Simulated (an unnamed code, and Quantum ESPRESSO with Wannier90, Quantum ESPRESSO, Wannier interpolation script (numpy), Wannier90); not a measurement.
# Do two codes agree on the Hall response of TaP?

Aim: run one cell of TaP through two programs and see how far the Hall conductivities agree.

Calculated with the unnamed code, and Quantum ESPRESSO with Wannier90; PBE, plane waves, spinors with spin–orbit coupling; Wannier interpolation.

This is a report of a sequence of runs, with most program output left out.

**1. The starting structure**

The structure is hexagonal, space group P-6m2 (No. 187). Conventional cell: a = 3.320 Å, b = 3.320 Å, c = 3.312 Å, α = 90.00°, β = 90.00°, γ = 120.00°. Ta has 6 P at 2.53 Å nearest. Nearest to P lie 6 Ta at 2.53 Å. Farther neighbours are not listed.

Coordinates:

```cif
data_structure
_symmetry_space_group_name_H-M 'P 1'
_symmetry_Int_Tables_number 1
_cell_length_a 3.3203
_cell_length_b 3.3203
_cell_length_c 3.3120
_cell_angle_alpha 90.000
_cell_angle_beta 90.000
_cell_angle_gamma 120.000
_cell_volume 31.62
loop_
_atom_site_label
_atom_site_type_symbol
_atom_site_fract_x
_atom_site_fract_y
_atom_site_fract_z
_atom_site_occupancy
Ta1 Ta 0.66667 0.33333 0.00000 1
P2 P 0.00000 0.00000 0.50000 1
```

The cell is taken from the Materials Project. The cell comes from a database of computed structures and need not be a phase that has been made.

**2. SCF on spinors, the unnamed code**

Without spin–orbit coupling the spin Hall conductivity of a non-magnetic crystal vanishes, so the run uses two-component states. It also sets the energy scale for the windows of the Wannier step. A path through the zone is solved too, as a test for the model.

File input.yaml:

```yaml
crystal:
  lattice:
    - [3.3203021954, 0.0, 0.0]
    - [-1.6601510977, 2.8754660495, 0.0]
    - [0.0, 0.0, 3.31201095]
  atoms:
    - { symbol: Ta, position: [0.66666667, 0.33333333, 0.0] }
    - { symbol: P, position: [0.0, 0.0, 0.5] }
kpoints:
  mp_grid: { grid: [7, 7, 6] }
  band_path:
    path:
      - [0.0, 0.0, 0.0]
      - [0.5, 0.0, 0.0]
      - [0.3333333333, 0.3333333333, 0.0]
      - [0.0, 0.0, 0.0]
      - [0.0, 0.0, 0.5]
      - [0.5, 0.0, 0.5]
    npoints: 15
scf:
  occupations: { method: fermi_dirac, width: 0.05 }
  n_extra_bands: 18
  max_iter: 120
hamiltonian:
  xc: pbe
  pseudopotentials: { kind: nc_fr }
magnetization:
  noncollinear: true
  spin_orbit: true
basis:
  ecutwfc: 630.0
output:
  write_bands: true
  eigenvalues: true
checkpoint:
  write: ck
```

Launch:

```console
dft run input.yaml --threads 2 --pin off --max-ram 6144MiB --backend cpu --events-out ev --progress --plain --runs-dir out
```

It took 16 s on 2 threads of Arm Neoverse V1, shared host; peak memory 0.37 GiB; 32 s of CPU time.

Read from the output:

- Fermi energy: 15.73 eV

The run, held to time reversal, converged; its Fermi energy lies at 15.73 eV on this program's zero.

The cutoff lies under the one recommended for these potentials, to save time; total energies need not be converged at it.

**3. The Wannier set**

Hall sums need up to millions of k-points, far too many to solve directly. Wannier functions carry the Hamiltonian from a coarse mesh to any point. States in the frozen window are kept exactly on the mesh, and the wide outer window gives the s and p orbitals states to project on.

Trial orbitals: Ta 6s, Ta 6p, Ta 5d, P 3s and P 3p (26 spinor functions). The windows are counted from the Fermi energy of the run before: outer to 39.5 eV above it, frozen to 3.0 eV.

input.yaml, the sections that differ from step 2:

```yaml
kpoints:
  mp_grid: { grid: [7, 7, 6] }
checkpoint:
  read: ck
  post_process_only: true
output:
  wannier:
    kmesh: [5, 5, 4]
    projections:
      - { species: Ta, l: s, shell: 6 }
      - { species: Ta, l: p, shell: 6 }
      - { species: Ta, l: d, shell: 5 }
      - { species: P, l: s, shell: 3 }
      - { species: P, l: p, shell: 3 }
    seedname: w
    disentanglement: { window: [2.05, 55.22], frozen_window: [2.05, 18.73] }
# crystal, scf, hamiltonian, magnetization, basis: as in step 2
```

Wall time 41 s (2 threads); peak memory 0.68 GiB; 78 s of CPU time.

The run warns that some states missed the solver's threshold; the test on the path below shows whether that reached the model.

The run wrote the overlaps, projections and energies for the next step.

**4. Berry-phase sums**

The spin Berry curvature peaks sharply where spin–orbit coupling splits states near the Fermi energy, so the sum is repeated on finer meshes, and a temperature smooths the occupation step.

A script picks the subspace from the projections, lowers the spread by a short descent, and takes spin and orbital operators from the orthonormalised projections. Pairs of states closer than 0.02 eV are damped in the spin and orbital sums (the key broadening serves the optics alone). Meshes are rounded to multiples of the Wannier mesh, and the results are averaged over the point group, which imposes its zeros and equalities. The tops of the windows are set anew from the energies on the Wannier mesh. 

File berry.in:

```
seed = w
model = projections
fermi_energy = 15.72983
temperature = 100
threads = 2
electrons = 10
meshes = 30 30 24  60 60 48  90 90 72
reduce_mesh = true
outer_window = 2.05 54.78
frozen_window = 2.05 18.73
subspace_iterations = 15
spread_steps = 150
start = atomic
broadening = 0.05
plane = -0.0 -0.5 -0.5  0 1 0  0 0 1
plane_points = 61
node_window = 0.2
node_mesh = 14
bands_file = bands.tsv
path = 0 0 0  0.5 0 0  0.33333333 0.33333333 0  0 0 0  0 0 0.5  0.5 0 0.5
check_window = 1.5
```

Launch:

```console
python berry.py berry.in
```

The job ended after 62 s (2 threads; peak memory 0.38 GiB).

Counting electrons on the dense mesh moves the Fermi energy by -94 meV from the typed one; the mesh and smearing of the self-consistent run and the miss of the model all enter. All sums of the script use the moved value.

The model follows the run's bands within 1.5 eV of the Fermi energy to 14 meV r.m.s. and 61 meV at worst, inside the 50 and 400 meV that were set as limits.

On the meshes from coarse to fine the spin Hall component z:xy at 100 K reads -152, -172 and -188 (hbar/e) S/cm. The last step changes it by about 8 %, in the same direction as the step before and not much less, so it is still drifting.

T = 100 K, mesh [90, 90, 72]. The spin Hall conductivity by shift of the Fermi energy, zero at the neutral filling; values in (hbar/e) S/cm:

```csv
shift of the Fermi energy (eV),z:xy,x:yz,y:zx
-1.50,-253,-471,-1176
-1.35,-124,-362,-378
-1.20,-96.3,-469,-90.8
-1.05,-119,-570,-152
-0.95,-121,-619,-159
-0.80,-92.7,-583,-199
-0.65,-37.4,-473,-182
-0.50,-93.8,-410,-261
-0.35,-364,-303,-318
-0.20,-478,-255,-364
-0.05,-340,-254,-298
0.00,-188,-277,-313
0.05,-93.9,-317,-369
0.20,42.2,-337,-327
0.35,86.8,-447,-366
0.50,11.6,29.2,-237
0.65,-21.9,102,-59
0.80,30.2,170,54.8
0.95,94.4,247,111
1.05,111,305,147
1.20,176,383,162
1.35,198,492,127
1.50,237,429,120
```

**5. Self-consistent run, Quantum ESPRESSO**

The second program starts from the same cell.

File scf.in:

```
&control
  calculation = 'scf', prefix = 'w', outdir = './tmp', pseudo_dir = './pseudo'
/
&system
  ibrav = 0, nat = 2, ntyp = 2
  ecutwfc = 49
  occupations = 'smearing', smearing = 'mp', degauss = 0.009996
  nbnd = 37
  noncolin = .true., lspinorb = .true.
/
&electrons
  conv_thr = 1e-09, mixing_beta = 0.2, mixing_mode = 'plain', electron_maxstep = 100
/
CELL_PARAMETERS angstrom
 3.32030220 0.00000000 0.00000000
 -1.66015110 2.87546605 0.00000000
 0.00000000 0.00000000 3.31201095
ATOMIC_SPECIES
 Ta 1.0 Ta.upf
 P 1.0 P.upf
ATOMIC_POSITIONS crystal
 Ta 0.66666667 0.33333333 0.00000000
 P 0.00000000 0.00000000 0.50000000
K_POINTS automatic
 7 7 6 0 0 0
```

Launch:

```console
OMP_NUM_THREADS=1 mpirun -n 2 pw.x -nk 2 -in scf.in > scf.out
```

This step gave:

* Fermi energy: 15.75 eV

The run, held to time reversal, converged; its Fermi energy lies at 15.75 eV on this program's zero.

**6. Non-self-consistent run**

This interface needs every point of a uniform mesh, without symmetry, and many empty states for the outer window.

File nscf.in:

```
&control
  calculation = 'nscf', prefix = 'w', outdir = './tmp', pseudo_dir = './pseudo', verbosity = 'low'
/
&system
  ibrav = 0, nat = 2, ntyp = 2
  ecutwfc = 49
  occupations = 'smearing', smearing = 'mp', degauss = 0.009996
  nbnd = 62
  noncolin = .true., lspinorb = .true.
  nosym = .true., noinv = .true.
/
&electrons
  conv_thr = 1e-09, mixing_beta = 0.2, mixing_mode = 'plain', electron_maxstep = 100, diago_full_acc = .true.
/
CELL_PARAMETERS angstrom
 3.32030220 0.00000000 0.00000000
 -1.66015110 2.87546605 0.00000000
 0.00000000 0.00000000 3.31201095
ATOMIC_SPECIES
 Ta 1.0 Ta.upf
 P 1.0 P.upf
ATOMIC_POSITIONS crystal
 Ta 0.66666667 0.33333333 0.00000000
 P 0.00000000 0.00000000 0.50000000
K_POINTS crystal
100
 0.0000000000 0.0000000000 0.0000000000 0.01000000
 0.0000000000 0.0000000000 0.2500000000 0.01000000
 0.0000000000 0.0000000000 0.5000000000 0.01000000
 ... (the rest of the uniform mesh)
```

Launch:

```console
OMP_NUM_THREADS=1 mpirun -n 2 pw.x -nk 2 -in nscf.in > nscf.out
```

**7. The interface to Wannier90**

Overlaps between neighbouring points give spreads and the position operator; the spin matrices serve the spin current.

File pw2wan.in:

```
&inputpp
  outdir = './tmp', prefix = 'w', seedname = 'w'
  write_mmn = .true., write_amn = .true., write_spn = .true., spn_formatted = .true.
/
```

Launch:

```console
OMP_NUM_THREADS=1 mpirun -n 2 pw2wannier90.x -in pw2wan.in > pw2wannier90.out
```

**8. Wannier90**

The subspace is chosen for smoothness across the zone with the frozen states kept; with no localisation steps the functions are the projections of the trial orbitals on that subspace.

File w.win:

```
num_wann = 26
num_bands = 54
exclude_bands = 1-8
dis_win_max = 47.9
dis_froz_max = 18.75
dis_num_iter = 40
dis_conv_tol = 1e-7
dis_mix_ratio = 0.8
num_iter = 0
conv_tol = 1e-6
conv_window = 4
num_print_cycles = 50
guiding_centres = true
spinors = true
spn_formatted = true
write_u_matrices = true
begin projections
f=0.666667,0.333333,0.000000:s;p;d
f=0.000000,0.000000,0.500000:s;p
end projections
begin unit_cell_cart
ang
 3.32030220 0.00000000 0.00000000
 -1.66015110 2.87546605 0.00000000
 0.00000000 0.00000000 3.31201095
end unit_cell_cart
begin atoms_frac
Ta 0.66666667 0.33333333 0.00000000
P 0.00000000 0.00000000 0.50000000
end atoms_frac
mp_grid = 5 5 4
begin kpoints
 0.0000000000 0.0000000000 0.0000000000
 0.0000000000 0.0000000000 0.2500000000
 0.0000000000 0.0000000000 0.5000000000
 ... (the rest of the uniform mesh)
end kpoints
```

Launch:

```console
OMP_NUM_THREADS=1 mpirun -n 2 wannier90.x w > wannier90.out
```

Wannier90's subspace iteration was stopped at its cap, which is common practice; the check of the interpolation is the first test of the model.

Read from the output:

* gauge-invariant spread: 25.71 Å²
* diagonal spread: 0.04732 Å²
* off-diagonal spread: 19.58 Å²
* total spread: 45.33 Å²

Interpolated by postw90 (geninterp) along a path through the zone, the model misses the run's bands near the Fermi energy by 19 meV r.m.s. (84 meV at most).

**9. Berry-phase sums**

The same sums are made on Wannier90's model.

A script takes Wannier90's subspace and gauge as they are, with no iterations of its own, and reads the exact spin matrices. Pairs of states closer than 0.02 eV are damped in the spin and orbital sums (the key broadening serves the optics alone). Meshes are rounded to multiples of the Wannier mesh, and the results are averaged over the point group, which imposes its zeros and equalities. 

File berry.in:

```
seed = w
model = wannier90
reduce_mesh = true
fermi_energy = 15.75133
temperature = 100
threads = 2
electrons = 10
meshes = 30 30 24  60 60 48  90 90 72
outer_window = 2.0 47.9
frozen_window = 2.0 18.75
broadening = 0.2
plane = -0.5 -0.5 -0.0  1 0 0  0 1 0
plane_points = 61
node_window = 0.2
node_mesh = 14
```

Launch:

```console
python berry.py berry.in
```

The job ended after 56 s (2 threads; peak memory 0.28 GiB; 1.8 min of CPU time).

Counting electrons on the dense mesh moves the Fermi energy by -116 meV from the typed one; the mesh and smearing of the self-consistent run and the miss of the model all enter. All sums of the script use the moved value.

The model follows the run's bands within 1.5 eV of the Fermi energy to 19 meV r.m.s. and 84 meV at worst, inside the 50 and 400 meV that were set as limits.

On the meshes from coarse to fine the spin Hall component z:xy at 100 K reads -152, -160 and -177 (hbar/e) S/cm. The last step changes it by about 9 %.

**10. Side by side**

Potentials: norm-conserving in the unnamed code, norm-conserving in Quantum ESPRESSO (the same PseudoDojo files). Cutoffs 630 and 666.7 eV, self-consistent meshes 7×7×6 and 7×7×6, smearing 0.05 and 0.136 eV.

```csv
quantity,unnamed code,Quantum ESPRESSO
spin Hall conductivity ((hbar/e) S/cm),-188,-177
"miss along the path near the Fermi energy, r.m.s. (eV)",0.01431,0.0194
```

The runs together, line y:zx. The spin Hall conductivity, y:zx by shift of the Fermi energy, zero at the neutral filling; values in (hbar/e) S/cm:

```csv
shift of the Fermi energy (eV),unnamed code,Quantum ESPRESSO
-1.50,-1176,-923
-1.40,-508,-511
-1.30,-150,-291
-1.20,-90.8,-198
-1.10,-90.5,-172
-1.00,-129,-187
-0.90,-173,-193
-0.80,-199,-218
-0.65,-182,-208
-0.55,-225,-248
-0.45,-283,-306
-0.35,-318,-340
-0.25,-357,-372
-0.15,-345,-372
-0.05,-298,-302
0.00,-313,-322
0.05,-369,-370
0.15,-332,-332
0.25,-343,-343
0.35,-366,-368
0.45,-250,-250
0.55,-151,-159
0.65,-59,-63.1
0.80,54.8,36.2
0.90,102,94.3
1.00,130,116
1.10,152,137
1.20,162,155
1.30,176,158
1.40,115,113
1.50,120,118
```

**11. By hand**

The volume an atom is 15.81 Å³, and its cube root, d = 2.51 Å, serves as a length scale. One conductance quantum over that length gives (e²/h)/d = 3.874×10⁻⁵ S / 2.51×10⁻⁸ cm = 1543 S/cm. The computed -177 (ħ/e) × S/cm is -0.11 of that. For a sample with a resistivity of 50 μΩ cm (σ = 2×10⁴ S/cm, a value assumed for the example) the spin Hall angle, θ = (2e/ħ) σ_s/σ, would be 2 × -177/20000 = -1.8 %; authors who leave out the factor 2 quote half of that.

**12. Results**

- spin Hall conductivity, the unnamed code: -188 (hbar/e) S/cm
- spin Hall conductivity, Quantum ESPRESSO: -177 (hbar/e) S/cm

The spin Hall conductivities, -188 and -177, differ by 5.9 % of the larger, which lies inside the last mesh step of the sums (16), so no difference between the programs is shown. In doubt for the unnamed code: the spin Hall value (on a common mesh another Wannier model of this state gives -97.2 against -172 for one component). Over the scan the two curves (y:zx) lie furthest apart at a shift of -1.50 eV (-1176 against -923), which is 22 % of the larger curve's peak. Both models are summed by one script on like meshes, so this tests the states and the Wannier functions, not the sum. The spin operators differ too: projected for the unnamed code, exact for Quantum ESPRESSO. postw90, at 0 K, on coarse meshes and at the typed Fermi energy (+116 meV from the one used above), gives a spin Hall component z:xy of -26.1 on 20×20×16; sums at 0 K on such meshes scatter, so these are rough checks. Only the intrinsic part is computed; wherever there are carriers, scattering adds side-jump and skew parts of either sign. The cell comes from a database of computed structures and need not be a phase that has been made.

[Logs and program files are shortened in this print: banners, set-up blocks, solver, clock and traceback lines can be left out without a mark of their own.]

[Logs are printed without paths, hosts, clocks, repeated set-up lines and the standing remarks that a program may print on its own settings, such as how far it seeks lower states.]

[Hosts, paths, dates, database ids (printed as entryN), source tags and the programs' standing remarks are cut or masked in the printed files.]

[Where a cell is said to come from a database of computed structures, the database is the Materials Project.]

[Lattice constants of own cells that a recipe calls measured were typed without a cited source.]

[This study's Quantum ESPRESSO runs used version 7.5.]
